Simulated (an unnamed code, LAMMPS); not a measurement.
**A ladder of settings on amorphous SiO1.7 (154 atoms)**

Aim: see how far forces, energy and pressure of amorphous SiO1.7 (154 atoms) move when the settings change, and what each change costs. A setting counts as converged where the r.m.s. difference of forces stays under 1 % of the r.m.s. force.

Main program and level: unnamed code; Kohn-Sham DFT, PBE, PAW (set soft_2), plane waves.

### 1. The structure

The cell holds 154 atoms: 57 Si and 97 O. Its edges and angles: a = 13.312 Å, b = 13.312 Å, c = 13.312 Å, α = 90.0°, β = 90.0°, γ = 90.0°. 154 atoms (57 Si, 97 O) placed at random at 2.22 g/cm³, melted at 5000 K for 10 ps at fixed volume with the Tersoff Si-O potential (Munetoh et al., Comput. Mater. Sci. 39, 334 (2007)). Quenched from 5000 K to 100 K at 10 K/ps and fixed volume, held 5 ps.

Before any run, some limits are plain. The quench rate of 10 K/ps far exceeds what a furnace or splat quench reaches, so expect more defects and frozen-in strain than in a real sample. The starting topology of bonds comes from the classical model, and needn't be the one that DFT or experiment would give. Only the Γ point is sampled, in a cell whose shortest periodic width is 13 Å.

### 2. The classical run that made the cell

A classical potential makes the cell.

This step: classical MD, Tersoff Si-O potential (Munetoh et al., Comput. Mater. Sci. 39, 334 (2007)) (LAMMPS 22 Jul 2025 - Update 4).

The input, in.lmp:

```
# melt-quench of Si57O97
units metal
atom_style atomic
boundary p p p
region box block 0 13.3125 0 13.3125 0 13.3125
create_box 2 box
mass 1 28.0850   # Si
mass 2 15.9990   # O
create_atoms 1 random 57 16590 NULL overlap 1.79 maxtry 2000
create_atoms 2 random 97 16597 NULL overlap 1.79 maxtry 2000
pair_style tersoff
pair_coeff * * SiO.tersoff Si O
neigh_modify delay 0 every 1 check yes
thermo_style custom step time temp pe press density
thermo_modify norm yes
timestep 0.001
thermo 100
min_style cg
minimize 1e-4 1e-4 200 2000
reset_timestep 0
velocity all create 5000 16591 mom yes dist gaussian
fix lim all nve/limit 0.05
fix lan all langevin 5000 5000 0.1 16592 zero yes
thermo 500
run 1000 post no
unfix lim
unfix lan
thermo 1666
fix md all nvt temp 5000 5000 0.1
run 10000 post no
unfix md
thermo 49000
fix md all nvt temp 5000 100 0.1
run 490000 post no
unfix md
thermo 2500
fix md all nvt temp 100 100 0.1
run 5000 post no
unfix md
write_dump all custom glass.dump id type xs ys zs modify sort id
```

Run with:

```
$ lmp -in in.lmp -log none -nocite
```

Numbers of over 12 decimals in the logs are rounded to 6 here.

What it wrote:

```text
LAMMPS (22 Jul 2025 - Update 4)
Created orthogonal box = (0 0 0) to (13.3125 13.3125 13.3125)
Created 57 atoms
Created 97 atoms
   Step          Time           Temp          PotEng         Press         Density
         0   0              0             -1.9012409     -315025.21      2.219011
        70   0.07           0             -4.1317497      6832.3638      2.219011
Minimization stats:
  Stopping criterion = energy tolerance
  Energy initial, next-to-last, final =
     -1.90124088901028   -4.1315027706115  -4.13174973130011
  Force two-norm initial, final = 118.6484 7.9395431
  Iterations, force evaluations = 70 96
   Step          Time           Temp          PotEng         Press         Density
         0   0              5000          -4.1317497      51600.221      2.219011
       500   0.5            4752.699      -5.1402153      32990.037      2.219011
[... 5 lines left out ...]
      3332   3.332          4637.2874     -5.5802109     -16472.447      2.219011
      4998   4.998          4599.5679     -5.6870965      33814.186      2.219011
      6664   6.664          4755.4749     -5.7086915     -16425.547      2.219011
      8330   8.33           5525.9249     -5.7009142      25248.603      2.219011
      9996   9.996          5256.9633     -5.6590744      58722.076      2.219011
[... 1 line left out ...]
   Step          Time           Temp          PotEng         Press         Density
[... 12 lines left out ...]
   Step          Time           Temp          PotEng         Press         Density
    501000   501            96.445206     -6.538892      -40181.009      2.219011
    502500   502.5          108.61793     -6.5382276     -37592.9        2.219011
    505000   505            105.3485      -6.5382101     -37586.038      2.219011
    506000   506            103.40928     -6.5392094     -41168.833      2.219011
```

### 3. Plane-wave single point

This run is the reference for what follows, at a cutoff of 420 eV.

The input, input.yaml:

```yaml
crystal:
  lattice:
    - [13.3125, 0.0, 0.0]
    - [0.0, 13.3125, 0.0]
    - [0.0, 0.0, 13.3125]
  atoms:
    - { symbol: Si, position: [0.4721, 0.7075, 0.69786] }
    - { symbol: Si, position: [0.06875, 0.08483, 0.38641] }
    - { symbol: Si, position: [0.40428, 0.01275, 0.56107] }
    - { symbol: Si, position: [0.67565, 0.81718, 0.64343] }
    - { symbol: Si, position: [0.90894, 0.05138, 0.67224] }
    - { symbol: Si, position: [0.36188, 0.86367, 0.32726] }
    - { symbol: Si, position: [0.99796, 0.78395, 0.16944] }
    - { symbol: Si, position: [0.3412, 0.50596, 0.59984] }
    - { symbol: Si, position: [0.74011, 0.42398, 0.54862] }
    - { symbol: Si, position: [0.12438, 0.85234, 0.3707] }
    - { symbol: Si, position: [0.44767, 0.66184, 0.27649] }
    - { symbol: Si, position: [0.51896, 0.11392, 0.03883] }
    - { symbol: Si, position: [0.1518, 0.68225, 0.75749] }
    - { symbol: Si, position: [0.33714, 0.79655, 0.12884] }
    - { symbol: Si, position: [0.03277, 0.11566, 0.95976] }
    - { symbol: Si, position: [0.09338, 0.17566, 0.60693] }
    - { symbol: Si, position: [0.64038, 0.12629, 0.73668] }
    - { symbol: Si, position: [0.82332, 0.60768, 0.87156] }
    - { symbol: Si, position: [0.54717, 0.37302, 0.41019] }
    - { symbol: Si, position: [0.59817, 0.33468, 0.01226] }
    - { symbol: Si, position: [0.02554, 0.7067, 0.54778] }
    - { symbol: Si, position: [0.8211, 0.62955, 0.63674] }
    - { symbol: Si, position: [0.83133, 0.90646, 0.50991] }
    - { symbol: Si, position: [0.01421, 0.17719, 0.19234] }
    - { symbol: Si, position: [0.76165, 0.94321, 0.81725] }
    - { symbol: Si, position: [0.32154, 0.03827, 0.11625] }
    - { symbol: Si, position: [0.82351, 0.41745, 0.00845] }
    - { symbol: Si, position: [0.2827, 0.23267, 0.74998] }
    - { symbol: Si, position: [0.89319, 0.71554, 0.37613] }
    - { symbol: Si, position: [0.47982, 0.44904, 0.18548] }
    - { symbol: Si, position: [0.8976, 0.91537, 0.99794] }
    - { symbol: Si, position: [0.16398, 0.64087, 0.10624] }
    [... 116 atom lines left out ...]
    - { symbol: O, position: [0.37494, 0.26224, 0.67146] }
    - { symbol: O, position: [0.5576, 0.776, 0.63428] }
    - { symbol: O, position: [0.25679, 0.11308, 0.19553] }
    - { symbol: O, position: [0.91265, 0.70031, 0.59821] }
    - { symbol: O, position: [0.73365, 0.68856, 0.89265] }
    - { symbol: O, position: [0.8061, 0.3666, 0.28444] }
kpoints:
  mp_grid: { grid: [1, 1, 1] }
hamiltonian:
  xc: pbe
scf:
  occupations: { method: fermi_dirac, width: 0.05 }
output:
  forces: true
  stress: true
  populations: true
  dos:
    method: { smearing: { sigma: 0.15 } }
    de: 0.1
    projected: { site_lists: { O: [O], Si: [Si] } }
  eigenvalues: true
  write_density: true
  write_potential: true
  volumetric_format: npy
```

Run with:

```
$ dft run input.yaml --threads 4 --pin off --max-ram 8192MiB --backend cpu --events-out ev --progress --plain --runs-dir out
```

What it wrote:

```text
Engine: dft, x86_64-unknown-linux-gnu
Pseudopotentials: kind: paw
Pseudopotential: Si, paw, valence charge 4, recommended cutoff 420 eV (normal), Si.paw
Pseudopotential: O, paw, valence charge 6, recommended cutoff 420 eV (normal), O.paw
[... 5 lines on functional and potentials left out ...]
Crystal: 154 atoms, lattice volume = 2359.277 Å³
Basis set: ecut = 420 eV, 46297 PW (Γ), exchange–correlation on 180×180×180 points (8 copies of the dense FFT grid, shifted against one another)
Bands: 559, of which v1, the nominal top of the filled ones, is band 405 counted from 1 (404 counted from 0)
Symmetry: 1 space group operations
Space group: P1 (ITA 1), of the structure as read, at distance tolerance 1.3e-4 Å
k-points: 1
[... 5 lines on functional and potentials left out ...]
Initial density: superposition of atomic densities (neutral atoms: chi_scale 0, normalization atom), corrected by the library's trained network
Initial wavefunctions: pseudopotential atomic-orbital guess
Functional: x = pbe(κ = 0.804, μ = 0.219515), c = pbe(β = 0.066725)
SCF iter   1: F=—  HF=-91363.858821 eV  |F-HF|=—  |Δ(HF+E_count)|=         —  Δρ=1.04e-2  dr2=8.90e0  ethr=1.77e-3  ⟨swp⟩=6.0  Hψ=2693  notcnv=0  defer=75
preconditioner: auto → LDOS  [metal: Δε(μ)=0.069 eV  Ē_g=14.627 eV  σ=0.050 eV  W_gap=0.33  n_scr=460 (ndim 8)  ℏωp=21.4 eV  f_vac=0.199  D(μ)=26.07/eV (n_scr^D=92)  β→1.0]
SCF iter   2: F=—  HF=-91363.563282 eV  |F-HF|=—  |Δ(HF+E_count)|=   2.96e-1  Δρ=1.16e-2  dr2=1.16e1  ethr=1.10e-3  ⟨swp⟩=4.0  Hψ=1100  notcnv=0  defer=125
SCF iter   3: F=—  HF=-91362.608550 eV  |F-HF|=—  |Δ(HF+E_count)|=   9.55e-1  Δρ=2.94e-3  dr2=5.24e-1  ethr=1.10e-3  ⟨swp⟩=2.0  Hψ=691  notcnv=0  defer=125
SCF iter   4: F=—  HF=-91362.593816 eV  |F-HF|=—  |Δ(HF+E_count)|=   1.47e-2  Δρ=2.13e-3  dr2=2.81e-1  ethr=6.47e-5  ⟨swp⟩=2.0  Hψ=482  notcnv=0  defer=125
SCF iter   5: F=—  HF=-91362.586546 eV  |F-HF|=—  |Δ(HF+E_count)|=   7.27e-3  Δρ=1.84e-3  dr2=2.23e-1  ethr=3.47e-5  ⟨swp⟩=2.0  Hψ=483  notcnv=0  defer=125
SCF iter   6: F=—  HF=-91362.572738 eV  |F-HF|=—  |Δ(HF+E_count)|=   1.38e-2  Δρ=8.56e-4  dr2=5.82e-2  ethr=2.75e-5  ⟨swp⟩=2.0  Hψ=437  notcnv=0  defer=125
SCF iter   7: F=—  HF=-91362.570296 eV  |F-HF|=—  |Δ(HF+E_count)|=   2.44e-3  Δρ=4.62e-4  dr2=1.35e-2  ethr=7.19e-6  ⟨swp⟩=2.0  Hψ=442  notcnv=0  defer=125
SCF iter   8: F=—  HF=-91362.569445 eV  |F-HF|=—  |Δ(HF+E_count)|=   8.51e-4  Δρ=2.44e-4  dr2=3.57e-3  ethr=1.66e-6  ⟨swp⟩=2.0  Hψ=446  notcnv=0  defer=125
SCF iter   9: F=—  HF=-91362.569263 eV  |F-HF|=—  |Δ(HF+E_count)|=   1.82e-4  Δρ=1.34e-4  dr2=8.57e-4  ethr=4.40e-7  ⟨swp⟩=2.0  Hψ=730  notcnv=0  defer=125
SCF iter  10: F=—  HF=-91362.569263 eV  |F-HF|=—  |Δ(HF+E_count)|=   6.21e-7  Δρ=7.19e-5  dr2=2.62e-4  ethr=1.06e-7  ⟨swp⟩=2.0  Hψ=455  notcnv=0  defer=125
SCF iter  11: F=—  HF=-91362.569257 eV  |F-HF|=—  |Δ(HF+E_count)|=   5.54e-6  Δρ=3.91e-5  dr2=7.70e-5  ethr=3.23e-8  ⟨swp⟩=2.0  Hψ=446  notcnv=0  defer=125
SCF iter  12: F=—  HF=-91362.568502 eV  |F-HF|=—  |Δ(HF+E_count)|=   7.55e-4  Δρ=2.10e-5  dr2=2.04e-5  ethr=9.51e-9  ⟨swp⟩=2.0  Hψ=869  notcnv=0  defer=125
SCF iter  13: F=—  HF=-91362.568501 eV  |F-HF|=—  |Δ(HF+E_count)|=   1.05e-6  Δρ=1.07e-5  dr2=5.35e-6  ethr=2.52e-9  ⟨swp⟩=2.0  Hψ=447  notcnv=0  defer=125
SCF iter  14: F=—  HF=-91362.568501 eV  |F-HF|=—  |Δ(HF+E_count)|=   1.62e-7  Δρ=6.90e-6  dr2=2.70e-6  ethr=6.61e-10  ⟨swp⟩=2.0  Hψ=447  notcnv=0  defer=125
SCF iter  15: F=—  HF=-91362.568501 eV  |F-HF|=—  |Δ(HF+E_count)|=   7.29e-8  Δρ=3.81e-6  dr2=7.20e-7  ethr=3.33e-10  ⟨swp⟩=2.0  Hψ=631  notcnv=0  defer=125
SCF iter  16: F=—  HF=-91362.568501 eV  |F-HF|=—  |Δ(HF+E_count)|=   2.28e-8  Δρ=2.15e-6  dr2=2.22e-7  ethr=8.89e-11  ⟨swp⟩=2.0  Hψ=735  notcnv=0  defer=125
SCF iter  17: F=-91362.568501 eV  HF=-91362.568501 eV  |F-HF|=5.49e-8  |Δ(HF+E_count)|=   8.51e-9  Δρ=1.25e-6  dr2=8.93e-8  ethr=1.23e-11  ⟨swp⟩=19.0  Hψ=4870  notcnv=0
SCF 1 converged in 17 iterations: F = -91362.568501 eV  dr2 = 8.93e-8
  greatest PAW one-centre occupation: 0.894 electrons in one spin orbital (limit 2), on the O atom at site 125 (counted from 0), in its partial waves of l = 0
WARN: The input density's exchange-correlation potential varies sharply where the density is thin. Do not read a vacuum level from v_tot or v_xc, or from such a field of the output density. On a cell that repeats whose density bears no net charge and no dipole along the vacuum's axis use v_es (v_loc + v_h of the components); [...]
SCF converged after 17 iterations
Free energy (F): -91362.568501 eV
Harris-Foulkes:  -91362.568501 eV  (|F-HF|=5.49e-8)
Internal energy: -91362.356448 eV  (E = F + TS)
E sigma→0 (E₀):  -91362.462474 eV
Entropy (-TS):   -0.212053 eV (-1.377 meV/atom)
Fermi energy:    6.315887 eV
--- Per-component energies (eV) ---
  E_band       = -4400.171795
  E_kinetic    = 19752.768717
  E_local      = -63023.214202  (includes V_loc(G=0)·N_el)
  E_nonlocal   = 6012.110131
  E_hartree    = 24199.980838
  E_xc         = -10344.055761
  E_vxc        = -11855.807952  (∫ρ·V_xc dr)
  E_paw        = -44625.978789  (= ΣΔE_a)
  E_vpaw       = -3686.229329  (= ΣTr[D̂ρ^β])
  E_aug_tail   = 0.244115  (compensation charges beyond the density's cutoff)
  E_ewald      = -23334.211497
  E_smearing   = -0.212053  (= −TS)
  E_closure    = 0.000000  (closes the sum)
  Σ components = -91362.568501   (vs F -91362.568501, Δ=0.00e0)
--- Forces (eV/Å), atoms counted from 1 ---
  atom   1  Si    -0.31677197     1.96713499    -0.13812638
  atom   2  Si    -0.43436319    -1.97785416     2.07836714
  atom   3  Si    -1.32632524    -0.11144726    -0.34929996
  atom   4  Si    -2.26901499    -4.12301100    -0.22101185
  atom   5  Si     0.53372248    -0.31119139    -0.41684119
  atom   6  Si     0.72315426    -0.49203989     6.42033421
  atom   7  Si     1.76410611     1.07181932     3.81221679
  atom   8  Si    -0.22057190    -1.67344272     0.02871174
  atom   9  Si    -3.88363542     2.12601388     1.84422119
  atom  10  Si     0.03321982     0.88693226     0.51244345
  atom  11  Si     0.48682178    -2.50616637     1.40043073
  atom  12  Si    -1.01044730     1.83585722    -3.41510186
  atom  13  Si     0.91993319     0.00109230    -0.34330860
  atom  14  Si     3.00784282    -0.35297825    -5.54957069
[...]
atom 153  O     -0.08920812     0.32943204    -0.37095685
  atom 154  O     -0.10008358    -0.10842056     0.36545089
  max |Σ_I F_I| component: 8.58e-5 eV/Å
--- Stress (GPa, compression-positive) ---
        2.422593      -2.316748       0.140701
       -2.316748       0.930653      -0.338677
        0.140700      -0.338676       1.875673
  P = ⅓ Tr σ = 1.7430 GPa (17.430 kbar)
--- Band table (eV) ---
  k-point 0: bands = ["-19.8944", "-19.6897", "-19.6362", "-19.5643", [... 543 levels ...], "11.6489", "11.6925", "11.7105", "11.7459", "11.7835", "11.8023", "11.8305", "11.8433", "11.8519", "11.8831", "11.9058", "11.9470"]
--- Löwdin populations: 154 sites ---
  site symbol       q [e]
     0     Si      2.2902
     1     Si      2.3302
     2     Si      2.5975
[...]
153      O      6.7835
  spilling = 0.014446 (of n_electrons = 810.000000)
```

Elapsed: 56 s, on 4 threads of Intel Xeon Platinum 8259CL at 2.50GHz (Skylake/Cascade Lake), shared host; peak memory 3.6 GiB.

The column dr2 measures how far the density is from self-consistency, as an energy; F and HF (Harris–Foulkes) agree once it is small.

The program notes that the exchange-correlation potential is rough where the density is thin.

Numbers from this run:

```
free energy                             : -91362.5685 eV
free energy per atom                    : -593.2634 eV/atom
SCF cycles                              : 17
pressure                                : 1.743 GPa
r.m.s. force component                  : 1.283 eV/Å
longest force                           : 6.48 eV/Å
Fermi energy                            : 6.316 eV
levels partly filled by over 2 per cent : 5
spilling of the projection              : 0.01445
```

The r.m.s. force component of 1.3 eV/Å and the pressure of 1.7 GPa set the scale for the differences below.

### 4. Functional r2SCAN (500 eV)

The meta-GGA r2SCAN uses the kinetic energy density as well as the density and its gradient. Besides, the cutoff goes from 420 to 500 eV.

This step: Kohn-Sham DFT, r2SCAN, PAW (set soft_2), plane waves (unnamed code).

input.yaml, the sections that differ from step 3:

```yaml
hamiltonian:
  xc: r2scan
output:
  forces: true
  stress: true
  populations: intrinsic
  dos:
    method: { smearing: { sigma: 0.08 } }
    de: 0.1
    projected: { site_lists: { O: [O], Si: [Si] } }
  eigenvalues: true
# crystal, kpoints, scf: as in step 3
```

What it wrote:

```text
[...]
Crystal: 154 atoms, lattice volume = 2359.277 Å³
Basis set: ecut = 500 eV, 60005 PW (Γ), exchange–correlation on 400×400×400 points (64 copies of the dense FFT grid, shifted against one another)
Bands: 559, of which v1, the nominal top of the filled ones, is band 405 counted from 1 (404 counted from 0)
Symmetry: 1 space group operations
[...]
k-points: 1
[...]
SCF iter   1: F=—  HF=-91669.175218 eV  |F-HF|=—  |Δ(HF+E_count)|=         —  Δρ=1.27e-2  dr2=1.17e1  dr2_τ=1.06e1  ethr=1.77e-3  ⟨swp⟩=6.0  Hψ=2699  notcnv=0  defer=85
[...]
SCF iter  17: F=—  HF=-91671.488456 eV  |F-HF|=—  |Δ(HF+E_count)|=  5.24e-10  Δρ=1.69e-6  dr2=1.77e-7  dr2_τ=1.30e-9  ethr=5.79e-11  ⟨swp⟩=2.0  Hψ=458  notcnv=0  defer=125
SCF iter  18: F=-91671.488456 eV  HF=-91671.488456 eV  |F-HF|=3.50e-8  |Δ(HF+E_count)|=   1.01e-8  Δρ=1.02e-6  dr2=5.94e-8  dr2_τ=5.36e-10  ethr=1.23e-11  ⟨swp⟩=15.0  Hψ=3072  notcnv=0
SCF 1 converged in 18 iterations: F = -91671.488456 eV  dr2 = 5.94e-8
[...]
SCF converged after 18 iterations
Free energy (F): -91671.488456 eV
[...]
Internal energy: -91671.274649 eV  (E = F + TS)
E sigma→0 (E₀):  -91671.381552 eV
Entropy (-TS):   -0.213807 eV (-1.388 meV/atom)
Fermi energy:    6.443758 eV
[...]
Σ components = -91671.488456   (vs F -91671.488456, Δ=0.00e0)
--- Forces (eV/Å), atoms counted from 1 ---
  atom   1  Si    -0.17056693     2.31331400    -0.02627128
  atom   2  Si    -0.48878746    -2.07520477     2.07175421
  atom   3  Si    -1.20254759    -0.14895663    -0.20879131
  atom   4  Si    -2.26253588    -4.33369338    -0.30837571
[...]
atom 154  O      0.16062856    -0.08034916     0.37866133
  max |Σ_I F_I| component: 2.01e-4 eV/Å
--- Stress (GPa, compression-positive) ---
       -2.395483      -2.550307       0.126244
       -2.550309      -3.842003      -0.312867
        0.126245      -0.312868      -2.743462
  P = ⅓ Tr σ = -2.9936 GPa (-29.936 kbar)
--- Band table (eV) ---
[...]
--- intrinsic populations: 154 sites ---
  site symbol       q [e]
     0     Si      2.2311
     1     Si      2.2845
     2     Si      2.5998
[...]
153      O      6.9201
  spilling = 0.000000 (of n_electrons = 810.000000)
```

Run time: 2.3 min. Hardware: 4 threads; peak memory 6.8 GiB; 8.9 min of CPU time.

Forces differ from the reference by 168 meV/Å r.m.s., 13 % of their size; the pressure by -4.7 GPa. It took 2.3 min and 18 cycles; the reference's time can't be set against it, since the two runs asked for unlike analyses.

[end of part 1 of 3]

[Logs are printed without paths, hosts, clocks, repeated set-up lines and the standing remarks that a program may print on its own settings, such as how far it seeks lower states.]

[Hosts, paths, dates, database ids (printed as entryN), source tags and the programs' standing remarks are cut or masked in the printed files.]
